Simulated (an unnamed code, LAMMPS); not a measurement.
**Hybrid functionals on liquid Al2O3 at 2400 K (210 atoms)**

Wanted: a ladder of functionals for liquid Al2O3 at 2400 K (210 atoms) at one geometry.

Program: the unnamed code. Level of theory: Kohn-Sham DFT, PBE, PAW (set soft_2), plane waves. Results are calculated unless marked as measured.

## 1. Set-up

The cell holds 210 atoms: 84 Al and 126 O. Its edges and angles: a = 13.450 Å, b = 13.450 Å, c = 13.450 Å, α = 90.0°, β = 90.0°, γ = 90.0°. 210 atoms (84 Al, 126 O) placed at random at 2.92 g/cm³, melted at 4500 K for 20 ps at fixed volume with the Morse and Coulomb pair potential with partial charges (Pedone, Malavasi, Menziani, Cormack and Segre, J. Phys. Chem. B 110, 11780 (2006)). Snapshot at the end of a hold of 20 ps at 2400 K and fixed volume. The starting density is a measured one.

Limits known from the start: The starting topology of bonds comes from the classical model, and needn't be the one that DFT or experiment would give. The Brillouin zone is sampled at Γ only, in a cell whose shortest periodic width is 13 Å.

## 2. Making the structure

A classical potential makes the cell, at a small fraction of what the same run would cost in DFT.

This step: classical MD, Morse and Coulomb pair potential with partial charges (Pedone, Malavasi, Menziani, Cormack and Segre, J. Phys. Chem. B 110, 11780 (2006)) (LAMMPS 22 Jul 2025 - Update 4).

Input file in.lmp:

```
# melt-quench of Al84O126
units metal
atom_style charge
boundary p p p
region box block 0 13.4504 0 13.4504 0 13.4504
create_box 2 box
mass 1 26.9815   # Al
mass 2 15.9990   # O
create_atoms 1 random 84 825690 NULL overlap 1.5 maxtry 2000
create_atoms 2 random 126 825697 NULL overlap 1.5 maxtry 2000
pair_style hybrid/overlay pedone 5.5 coul/long 8.0
pair_coeff * * coul/long
pair_coeff 1 2 pedone 0.361581 1.900442 2.164818 0.9   # Al-O
pair_coeff 2 2 pedone 0.042395 1.379316 3.618701 22   # O-O
set type 1 charge 1.8
set type 2 charge -1.2
kspace_style pppm 1.0e-4
neigh_modify delay 0 every 1 check yes
thermo_style custom step time temp pe press density
thermo_modify norm yes
timestep 0.002
thermo 100
min_style cg
minimize 1e-4 1e-4 200 2000
reset_timestep 0
velocity all create 4500 825691 mom yes dist gaussian
fix lim all nve/limit 0.05
fix lan all langevin 4500 4500 0.2 825692 zero yes
thermo 500
run 1000 post no
unfix lim
unfix lan
thermo 1666
fix md all nvt temp 4500 4500 0.2
run 10000 post no
unfix md
thermo 1666
fix md all nvt temp 4500 2400 0.2
run 5000 post no
unfix md
compute msd all msd com yes
thermo 2500
fix md all nvt temp 2400 2400 0.2
run 10000 post no
print "== T2400: mean square displacement over the hold $(c_msd[4]:%.2f) A^2"
unfix md
uncompute msd
write_dump all custom T2400.dump id type xs ys zs modify sort id
```

Launch:

```console
$ lmp -in in.lmp -log none -nocite
```

Numbers of over 12 decimals in the logs are rounded to 6 here.

The program printed:

```text
LAMMPS (22 Jul 2025 - Update 4)
Created orthogonal box = (0 0 0) to (13.4504 13.4504 13.4504)
Created 84 atoms
Created 126 atoms
PPPM initialization ...
  G vector (1/distance) = 0.38361262
  grid = 15 15 15
  estimated relative force accuracy = 5.1538467e-05
   Step          Time           Temp          PotEng         Press         Density
         0   0              0             -2.0755992      784878.91      2.9222851
        92   0.184          0             -13.42628      -51107.347      2.9222851
Minimization stats:
  Stopping criterion = energy tolerance
  Energy initial, next-to-last, final =
     -2.07559916095437  -13.4255714011112  -13.4262799756263
  Force two-norm initial, final = 441.17982 2.5009246
  Iterations, force evaluations = 92 112
   Step          Time           Temp          PotEng         Press         Density
         0   0              4500          -13.42628       2255.2471      2.9222851
       500   1              2057.8581     -13.160757     -53657.264      2.9222851
      1000   2              1997.3763     -13.198054     -66021.443      2.9222851
   Step          Time           Temp          PotEng         Press         Density
      1000   2              1997.3763     -13.198054     -66021.443      2.9222851
      1666   3.332          4884.673      -12.740558      30534.98       2.9222851
      3332   6.664          4571.2774     -12.71481       28101.533      2.9222851
      4998   9.996          4153.02       -12.754589      27554.301      2.9222851
      6664   13.328         4480.8859     -12.796586     -3887.0869      2.9222851
      8330   16.66          4864.6906     -12.763438      28880.115      2.9222851
      9996   19.992         4395.3524     -12.831484      1172.6096      2.9222851
[... 1 line left out ...]
   Step          Time           Temp          PotEng         Press         Density
[... 5 lines left out ...]
   Step          Time           Temp          PotEng         Press         Density
[... 2 lines left out ...]
     20000   40             2274.3309     -13.156321     -37191.323      2.9222851
     22500   45             2345.1903     -13.11424      -21336.777      2.9222851
     25000   50             2341.5546     -13.12599      -35109.9        2.9222851
     26000   52             2357.4437     -13.136111     -48967.181      2.9222851
== T2400: mean square displacement over the hold 34.72 A^2
```

## 3. Plane-wave single point

This run is the reference for what follows, at a cutoff of 420 eV.

Input file input.yaml:

```yaml
crystal:
  lattice:
    - [13.4504, 0.0, 0.0]
    - [0.0, 13.4504, 0.0]
    - [0.0, 0.0, 13.4504]
  atoms:
    - { symbol: Al, position: [0.64976, 0.3928, 0.22662] }
    - { symbol: Al, position: [0.64997, 0.11769, 0.71219] }
    - { symbol: Al, position: [0.31376, 0.70862, 0.30561] }
    - { symbol: Al, position: [0.20394, 0.26838, 0.11676] }
    - { symbol: Al, position: [0.70573, 0.57011, 0.88272] }
    - { symbol: Al, position: [0.90584, 0.23642, 0.07167] }
    - { symbol: Al, position: [0.18677, 0.44508, 0.60456] }
    - { symbol: Al, position: [0.93804, 0.99586, 0.12281] }
    - { symbol: Al, position: [0.87339, 0.08217, 0.85175] }
    - { symbol: Al, position: [0.34147, 0.6749, 0.76361] }
    - { symbol: Al, position: [0.32437, 0.06934, 0.87413] }
    - { symbol: Al, position: [0.10107, 0.74802, 0.76215] }
    - { symbol: Al, position: [0.51763, 0.88634, 0.3611] }
    - { symbol: Al, position: [0.60773, 0.34156, 0.69347] }
    - { symbol: Al, position: [0.64841, 0.93105, 0.98723] }
    - { symbol: Al, position: [0.3431, 0.89062, 0.7359] }
    - { symbol: Al, position: [0.68624, 0.74054, 0.29475] }
    - { symbol: Al, position: [0.15634, 0.28722, 0.48433] }
    - { symbol: Al, position: [0.75725, 0.01674, 0.35905] }
    - { symbol: Al, position: [0.61728, 0.69686, 0.96474] }
    - { symbol: Al, position: [0.38171, 0.55783, 0.59031] }
    - { symbol: Al, position: [0.1246, 0.93302, 0.50924] }
    - { symbol: Al, position: [0.15701, 0.85918, 0.24335] }
    - { symbol: Al, position: [0.23142, 0.72682, 0.97556] }
    - { symbol: Al, position: [0.94847, 0.65826, 0.34318] }
    - { symbol: Al, position: [0.81689, 0.27162, 0.72221] }
    - { symbol: Al, position: [0.73962, 0.89621, 0.17706] }
    - { symbol: Al, position: [0.31721, 0.54106, 0.97414] }
    - { symbol: Al, position: [0.99382, 0.6702, 0.59446] }
    - { symbol: Al, position: [0.93649, 0.46518, 0.46516] }
    - { symbol: Al, position: [0.17992, 0.16984, 0.71565] }
    - { symbol: Al, position: [0.77616, 0.37684, 0.04538] }
    [... 172 atom lines left out ...]
    - { symbol: O, position: [0.83496, 0.58976, 0.8224] }
    - { symbol: O, position: [0.0269, 0.50822, 0.89869] }
    - { symbol: O, position: [0.67366, 0.21127, 0.62266] }
    - { symbol: O, position: [0.05671, 0.3138, 0.57594] }
    - { symbol: O, position: [0.36727, 0.6193, 0.21771] }
    - { symbol: O, position: [0.64146, 0.43895, 0.09141] }
kpoints:
  mp_grid: { grid: [1, 1, 1] }
hamiltonian:
  xc: pbe
scf:
  occupations: { method: fermi_dirac, width: 0.207 }
output:
  forces: true
  stress: true
  populations: true
  dos:
    method: { smearing: { sigma: 0.08 } }
    de: 0.1
    projected: { site_lists: { Al: [Al], O: [O] } }
  eigenvalues: true
  write_density: true
  write_potential: true
  volumetric_format: npy
```

Launch:

```console
$ dft run input.yaml --threads 10 --pin off --max-ram 102400MiB --backend cuda --events-out ev --progress --plain --runs-dir out
```

The program printed:

```text
band count auto-derived: 744 (N_el = 1008.0; filled up to band 504; 714 by the electrons, moments and atoms)
Engine: dft, x86_64-unknown-linux-gnu
Pseudopotentials: kind: paw
Pseudopotential: Al, paw, valence charge 3, recommended cutoff 420 eV (normal), Al.paw
Pseudopotential: O, paw, valence charge 6, recommended cutoff 420 eV (normal), O.paw
[... 5 lines on functional and potentials left out ...]
device memory: the entry about to start is reckoned to put 7.0 GiB on a device that reports 78.6 GiB free
GPU FFT provider: cuFFT
GPU libraries: cuBLAS 13.8.2, cuFFT 12.4.0, cuSOLVER 12.3.4
Crystal: 210 atoms, lattice volume = 2433.356 Å³
Basis set: ecut = 420 eV, 47497 PW (Γ), exchange–correlation on 180×180×180 points (8 copies of the dense FFT grid, shifted against one another)
Bands: 744, of which v1, the nominal top of the filled ones, is band 504 counted from 1 (503 counted from 0)
Symmetry: 1 space group operations
Space group: P1 (ITA 1), of the structure as read, at distance tolerance 1.3e-4 Å
k-points: 1
[... 5 lines on functional and potentials left out ...]
Initial density: superposition of atomic densities (neutral atoms: chi_scale 0, normalization atom), corrected by the library's trained network
Initial wavefunctions: pseudopotential atomic-orbital guess
GPU buffer pool allocated for 729000 grid points (all kernels)
GPU transforms: local potential and band sums: pruned to the plane-wave sphere, on 90×90×90
Functional: x = pbe(κ = 0.804, μ = 0.219515), c = pbe(β = 0.066725)
SCF iter   1: F=—  HF=-116830.777563 eV  |F-HF|=—  |Δ(HF+E_count)|=         —  Δρ=3.40e-3  dr2=4.11e-1  ethr=1.77e-3  ⟨swp⟩=5.0  Hψ=3157  notcnv=0  defer=110
preconditioner: auto → Resta (q_TF=auto, 2.356 Å⁻¹)  ε∞=3.5  [insulator: Δε(μ)=1.434 eV  Ē_g=14.997 eV  σ=0.207 eV  W_gap=0.94  n_scr=514 (ndim 8)  ℏωp=23.9 eV  f_vac=0.036  D(μ)=0.83/eV (n_scr^D=0)  ε∞_Penn≈3.5]
SCF iter   2: F=—  HF=-116830.728978 eV  |F-HF|=—  |Δ(HF+E_count)|=   4.86e-2  Δρ=1.93e-3  dr2=9.27e-2  ethr=4.08e-5  ⟨swp⟩=3.0  Hψ=1264  notcnv=0  defer=110
SCF iter   3: F=—  HF=-116830.730200 eV  |F-HF|=—  |Δ(HF+E_count)|=   1.22e-3  Δρ=9.45e-4  dr2=3.22e-2  ethr=9.19e-6  ⟨swp⟩=2.0  Hψ=1015  notcnv=0  defer=110
SCF iter   4: F=—  HF=-116830.729962 eV  |F-HF|=—  |Δ(HF+E_count)|=   2.38e-4  Δρ=4.14e-4  dr2=4.74e-3  ethr=3.20e-6  ⟨swp⟩=2.0  Hψ=1001  notcnv=0  defer=110
SCF iter   5: F=—  HF=-116830.727768 eV  |F-HF|=—  |Δ(HF+E_count)|=   2.19e-3  Δρ=2.12e-4  dr2=1.07e-3  ethr=4.70e-7  ⟨swp⟩=3.0  Hψ=1008  notcnv=0  defer=110
SCF iter   6: F=—  HF=-116830.727877 eV  |F-HF|=—  |Δ(HF+E_count)|=   1.08e-4  Δρ=9.23e-5  dr2=2.04e-4  ethr=1.06e-7  ⟨swp⟩=2.0  Hψ=1244  notcnv=0  defer=110
SCF iter   7: F=—  HF=-116830.727894 eV  |F-HF|=—  |Δ(HF+E_count)|=   1.68e-5  Δρ=2.90e-5  dr2=2.42e-5  ethr=2.02e-8  ⟨swp⟩=2.0  Hψ=998  notcnv=0  defer=110
SCF iter   8: F=—  HF=-116830.731708 eV  |F-HF|=—  |Δ(HF+E_count)|=   3.81e-3  Δρ=1.65e-5  dr2=6.15e-6  ethr=2.40e-9  ⟨swp⟩=2.0  Hψ=1113  notcnv=0  defer=110
SCF iter   9: F=—  HF=-116830.731711 eV  |F-HF|=—  |Δ(HF+E_count)|=   3.61e-6  Δρ=8.38e-6  dr2=1.65e-6  ethr=6.10e-10  ⟨swp⟩=2.0  Hψ=1016  notcnv=0  defer=110
SCF iter  10: F=—  HF=-116830.731712 eV  |F-HF|=—  |Δ(HF+E_count)|=   6.85e-7  Δρ=3.01e-6  dr2=2.28e-7  ethr=1.64e-10  ⟨swp⟩=2.0  Hψ=1016  notcnv=0  defer=110
SCF iter  11: F=-116830.731712 eV  HF=-116830.731712 eV  |F-HF|=7.23e-9  |Δ(HF+E_count)|=   1.13e-7  Δρ=1.75e-6  dr2=7.24e-8  ethr=9.92e-12  ⟨swp⟩=23.0  Hψ=8259  notcnv=0
SCF 1 converged in 11 iterations: F = -116830.731712 eV  dr2 = 7.24e-8
  greatest PAW one-centre occupation: 0.875 electrons in one spin orbital (limit 2), on the O atom at site 110 (counted from 0), in its partial waves of l = 0
SCF converged after 11 iterations
Free energy (F): -116830.731712 eV
Harris-Foulkes:  -116830.731712 eV  (|F-HF|=7.23e-9)
Internal energy: -116830.492321 eV  (E = F + TS)
E sigma→0 (E₀):  -116830.612016 eV
Entropy (-TS):   -0.239391 eV (-1.140 meV/atom)
Fermi energy:    6.452234 eV
--- Per-component energies (eV) ---
  E_band       = -1971.491775
  E_kinetic    = 24532.309813
  E_local      = -57003.720373  (includes V_loc(G=0)·N_el)
  E_nonlocal   = 6890.821044
  E_hartree    = 21480.381279
  E_xc         = -12754.381418
  E_vxc        = -14449.653693  (∫ρ·V_xc dr)
  E_paw        = -59262.797573  (= ΣΔE_a)
  E_vpaw       = -4902.325133  (= ΣTr[D̂ρ^β])
  E_aug_tail   = 0.316222  (compensation charges beyond the density's cutoff)
  E_ewald      = -40713.421315
  E_smearing   = -0.239391  (= −TS)
  E_closure    = 0.000000  (closes the sum)
  Σ components = -116830.731712   (vs F -116830.731712, Δ=0.00e0)
--- Forces (eV/Å), atoms counted from 1 ---
  atom   1  Al    -8.26889404     3.24947739    -7.11224379
  atom   2  Al     0.34347183     1.22258992     3.62534778
  atom   3  Al     0.98526336    -2.34455286     3.97627272
  atom   4  Al    -6.01642605     2.62999634    -0.22766035
  atom   5  Al     2.42600132    -3.29674365    -0.93428315
  atom   6  Al     3.64099227     0.83429524    -4.80273116
  atom   7  Al     1.45339802     0.70265140    -2.14604826
  atom   8  Al     1.51458195    -0.35125955    -1.79827925
  atom   9  Al    -5.12263765     3.04043452    -3.07830940
  atom  10  Al    -3.13576101     2.89758458    -0.84223735
  atom  11  Al    -0.88003694     0.21934301     4.91840339
  atom  12  Al     4.28964527     3.91493521    -0.38508083
  atom  13  Al     0.65306064    -2.52147093     2.19706519
  atom  14  Al     1.30599322    -4.39323840    -1.24594039
[...]
atom 209  O      3.77955301     3.25373078     1.54119452
  atom 210  O      0.08584501    -1.20237985    -0.23315521
  max |Σ_I F_I| component: 1.45e-4 eV/Å
--- Stress (GPa, compression-positive) ---
        9.052680      -2.045225       0.505620
       -2.045226       5.251501      -1.173800
        0.505620      -1.173796       4.462313
  P = ⅓ Tr σ = 6.2555 GPa (62.555 kbar)
--- Band table (eV) ---
  k-point 0: bands = ["-16.2012", "-15.3411", "-15.2235", "-15.0652", [... 728 levels ...], "16.0466", "16.0860", "16.1157", "16.1264", "16.1527", "16.1625", "16.2188", "16.2312", "16.2452", "16.2870", "16.3000", "16.3286"]
--- Löwdin populations: 210 sites ---
  site symbol       q [e]
     0     Al      1.6542
     1     Al      1.6800
     2     Al      1.7045
[...]
209      O      6.7934
  spilling = 0.008795 (of n_electrons = 1008.000000)
```

Wall time 4.1 s (1 × NVIDIA H100 80GB HBM3 with 10 threads of AMD EPYC 7R13 (Zen 3), shared host); peak memory 1.3 GiB.

Reading the cycles: dr2 is the Hartree energy of the density residual (eV), the measure of convergence; HF is the Harris–Foulkes estimate of the energy, which meets the free energy F at convergence.

That memory is the host's; the program planned up to 7 GiB on the GPU.

Read from the output:

```
free energy                                      : -116830.7317 eV
free energy per atom                             : -556.3368 eV/atom
SCF cycles                                       : 11
pressure                                         : 6.255 GPa
r.m.s. force component                           : 2.549 eV/Å
longest force                                    : 11.7 eV/Å
Fermi energy                                     : 6.452 eV
gap (highest filled to lowest empty level) : 1.266 eV
levels partly filled by over 2 per cent          : 2
spilling of the projection                       : 0.008795
```

The r.m.s. force component of 2.5 eV/Å and the pressure of 6.3 GPa set the scale for the differences below.

(Part 1 of 4 ends here.)

[Logs are printed without paths, hosts, clocks, repeated set-up lines and the standing remarks that a program may print on its own settings, such as how far it seeks lower states.]

[Hosts, paths, dates, database ids (printed as entryN), source tags and the programs' standing remarks are cut or masked in the printed files.]
